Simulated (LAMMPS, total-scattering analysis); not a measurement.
# Cell size, interaction parameter and miscibility gap of the random rock-salt alloy NaCl–NaI

**Wanted.** A group considering a mixed sodium halide as an optical or scintillator host needs to know three things. Can the cell size be interpolated between NaCl and NaI? How strongly do chloride and iodide resist sharing one sublattice? Is there a temperature at which a solid solution becomes stable at every composition?

## The model

Sodium fills one sublattice of the rock-salt structure. The other holds iodide on a fraction x of its sites and chloride on the rest, at random. Below, A is NaCl and B is NaI.

**Size.** With V the volume an atom, the length l = V^(1/3) is proportional to the lattice constant. Vegard's rule assumes that this length is linear in x:

V_Veg = [(1 − x) l_A + x l_B]³

**Enthalpy.** At ordinary pressure the pV term of a solid is negligible. Classical ions carry a kinetic energy of (3/2)k_BT an atom in every phase, so at equal temperature it enters the difference as

(3/2)k_BT [1 − (1 − x) − x] = 0

Only the potential energies remain. With m atoms a mixed site,

ΔH = m [U − (1 − x) U_A − x U_B]

**Form in x.** Let each mixed site have z neighbours on its own sublattice, with effective pair energies ε. For random occupation the energy a site is

(z/2) [(1 − x)² ε_AA + x² ε_BB + 2x(1 − x) ε_AB]

The end members contribute (z/2)[(1 − x) ε_AA + x ε_BB]. Since (1 − x)² − (1 − x) and x² − x both equal −x(1 − x), subtraction leaves

ΔH = Ω x(1 − x), Ω = z [ε_AB − (ε_AA + ε_BB)/2]

The approximation is that Ω depends on neither composition nor temperature. Here it also absorbs the strain energy of ions of unequal size.

**Entropy.** N sites with n = xN iodides can be arranged in W = N!/[n!(N − n)!] ways. With Stirling's ln N! ≈ N ln N − N, the linear terms cancel, and

ΔS = (k_B/N) ln W = −k_B [x ln x + (1 − x) ln(1 − x)]

**Stability.** From ΔG = ΔH − TΔS,

∂ΔG/∂x = Ω(1 − 2x) + k_BT ln[x/(1 − x)]

∂²ΔG/∂x² = −2Ω + k_BT/[x(1 − x)]

The second derivative vanishes on the spinodal:

k_BT_s = 2Ω x(1 − x)

This is largest at x = 1/2, where the miscibility gap closes as well, because ΔG is symmetric about that point:

T_c = Ω/(2k_B)

## Inputs

The volumes and energies come from classical molecular dynamics with a fitted potential, not from an electronic-structure method.

| quantity | symbol | value | unit | origin |
| --- | --- | --- | --- | --- |
| fraction of I on the mixed sites | x | 0.582 | – | from the composition of the cell |
| atoms a mixed site | m | 2 | – | from the formula |
| volume an atom of NaCl at 300 K | V_A | 24.120 | Å³ | computed [1] |
| mean potential energy an atom of NaCl at 300 K | U_A | −4.0703 | eV | computed [1] |
| volume an atom of NaI at 300 K | V_B | 34.459 | Å³ | computed [1] |
| mean potential energy an atom of NaI at 300 K | U_B | −3.6561 | eV | computed [1] |
| mean potential energy an atom of the alloy at 300 K | U | −3.7879 | eV | computed [1] |
| growth or anneal temperature | T | 1000 | K | chosen condition |

[1] Computed: LAMMPS, classical molecular dynamics, Lennard-Jones and Coulomb ion parameters for SPC/E (Joung and Cheatham, J. Phys. Chem. B 112, 9020 (2008)), full charges.

Constants: k_B = 8.6173×10⁻⁵ eV/K.

## Working

The length scales of the end members are

l_A = (24.120 Å³)^(1/3) = 2.8893 Å

l_B = (34.459 Å³)^(1/3) = 3.2541 Å

Their mismatch, relative to the mean, is

Δa/a = 100 % × (3.2541 − 2.8893)/[(2.8893 + 3.2541)/2] = 11.9 %

Vegard's rule then gives

V_Veg = [(1 − 0.582) × 2.8893 Å + 0.582 × 3.2541 Å]³ = 29.838 Å³ an atom

The enthalpy of mixing, with 1000 meV/eV, is

ΔH = 1000 × 2 × [−3.7879 + (1 − 0.582) × 4.0703 + 0.582 × 3.6561] = 82.7 meV a mixed site

The interaction parameter follows:

Ω = 82.7 meV/[0.582 × (1 − 0.582)] = 340 meV

The top of the gap is

T_c = 0.340 eV/(2 × 8.6173×10⁻⁵ eV/K) = 1970 K

and the spinodal at this composition lies at

T_s = 2 × 0.340 eV × 0.582 × (1 − 0.582)/(8.6173×10⁻⁵ eV/K) = 1920 K

At the chosen anneal temperature of 1000 K, the bracket x ln x + (1 − x) ln(1 − x) is −0.6796, so

ΔG = 82.7 meV + 1000 × 8.6173×10⁻⁵ × 1000 × (−0.6796) meV = 24.1 meV a mixed site

Mixing entropy repays 58.6 meV of the enthalpy, which is not enough.

| quantity | model | reference value | unit | model less reference |
| --- | --- | --- | --- | --- |
| volume an atom | 29.838 | 30.637 (a) | Å³ | −0.80 (−2.6 %) |

(a) Full calculation, as in [1].

## How far Vegard's rule can be used

The reference is the alloy volume computed with the same potential, so the comparison tests the interpolation and not the potential. The rule gives too small a cell, by 2.6 % in volume or about 0.9 % in lattice constant.

Part of the miss comes from averaging lengths instead of volumes. If each end member's length is written as the Vegard mean l plus a deviation, the mean square deviation is x(1 − x)(l_B − l_A)². To leading order, the averaged volume therefore exceeds V_Veg by

3l x(1 − x)(l_B − l_A)² ≈ 0.3 Å³

That leaves about 0.5 Å³. A likely cause, argued here from the shape of the ionic repulsion, is that squeezed contacts push outward harder than stretched ones pull inward. The greater stiffness of NaCl acts the other way.

For composition control the miss matters. It amounts to about 0.03 Å in l, against 0.36 Å between the end members. Within the model, reading x from the alloy's lattice constant by Vegard's rule overstates the iodide fraction by about 0.08. This figure rests on one random arrangement at one composition. It should not be used to correct measured lattice constants: the potential makes the NaCl cell too large and so understates the mismatch between the salts, on which the miss depends.

## Answer and its doubt

Vegard's rule, applied between the measured cells of the two salts, should serve for a first estimate of the alloy cell. The miss found in the model warns against using it to fix composition to a few per cent, though the size of the miss in real crystals is not tested here. The interaction parameter is 340 meV a mixed site. Noise of about 1 meV an atom in the alloy energy moves Ω by roughly 8 meV and T_c by roughly 50 K.

The larger doubts are systematic. The first three below lower T_c, the last should raise it, and their net effect is not known:

- Mean-field theory neglects short-range order. For nearest-neighbour interactions on this sublattice, that overestimates T_c by roughly 20 %.
- Vibrations are left out of the entropy. The expanded alloy lattice should be softer, which favours mixing.
- The ions of the potential cannot polarize. In the pure salts symmetry removes the induced dipoles, but in the alloy they would lower the energy. Leaving them out makes Ω too high.
- The potential makes the NaCl cell larger than the measured one, and by a greater proportion than the NaI cell. The true mismatch is therefore above 11.9 %. Strain energy grows roughly as the square of the mismatch, so the strain part of Ω is too low by about twice the relative error in the mismatch.

The calculated T_c lies far above the melting points of both salts. NaI is already liquid at 1000 K, and NaCl is close to melting. The spinodal at that temperature therefore describes a solid that would not survive the anneal. Because T_c is proportional to Ω, the corrections that lower T_c would have to outweigh the one that raises it, and still take away about half of the calculated value, before the gap closed near the melting range. The likely answer is that the gap does not close in the solid at all, but is cut off by melting. A slowly cooled melt of this composition should separate into chloride-rich and iodide-rich crystals.

## What would improve the number

Several random cells at three or more compositions would reduce the noise and show whether Ω is asymmetric. Free energies of the solid and liquid solutions, with a polarizable potential that reproduces the measured cells of both salts, would replace the mean-field entropy and locate the melting boundary. On the experimental side, the most direct tests are heats of solution of quenched mixed crystals and X-ray diffraction during slow cooling.

## Range of validity

The formulas hold for a bulk, unstrained, random solid that is warm enough for classical vibrations and for ions to diffuse. Well below room temperature, quantum vibrations enter the energy, and slow diffusion can preserve a quenched alloy inside the gap. Near either pure salt, solubility depends exponentially on the energy of a single foreign ion, and one Ω fitted at mid-composition is a poor guide. In a thin epitaxial layer, or wherever the separating regions stay coherent, strain suppresses decomposition and must be added to ΔG. Above melting, the free energy of the liquid takes over.

Measured cost of this study's runs, whether or not they are used above (LAMMPS, 512 atoms), on shared hosts:

| run | formula | hardware | wall time |
| --- | --- | --- | --- |
| dynamics of 58500 steps in all | Na256I149Cl107 | 1 thread of Arm Neoverse V2 | 79 s |
| dynamics of 58010 steps in all | NaI | 1 thread of Arm Neoverse V1 | 1.9 min |
| dynamics of 58105 steps in all | NaCl | 1 thread of Intel Xeon Platinum 8259CL at 2.50GHz (Skylake/Cascade Lake) | 2.5 min |
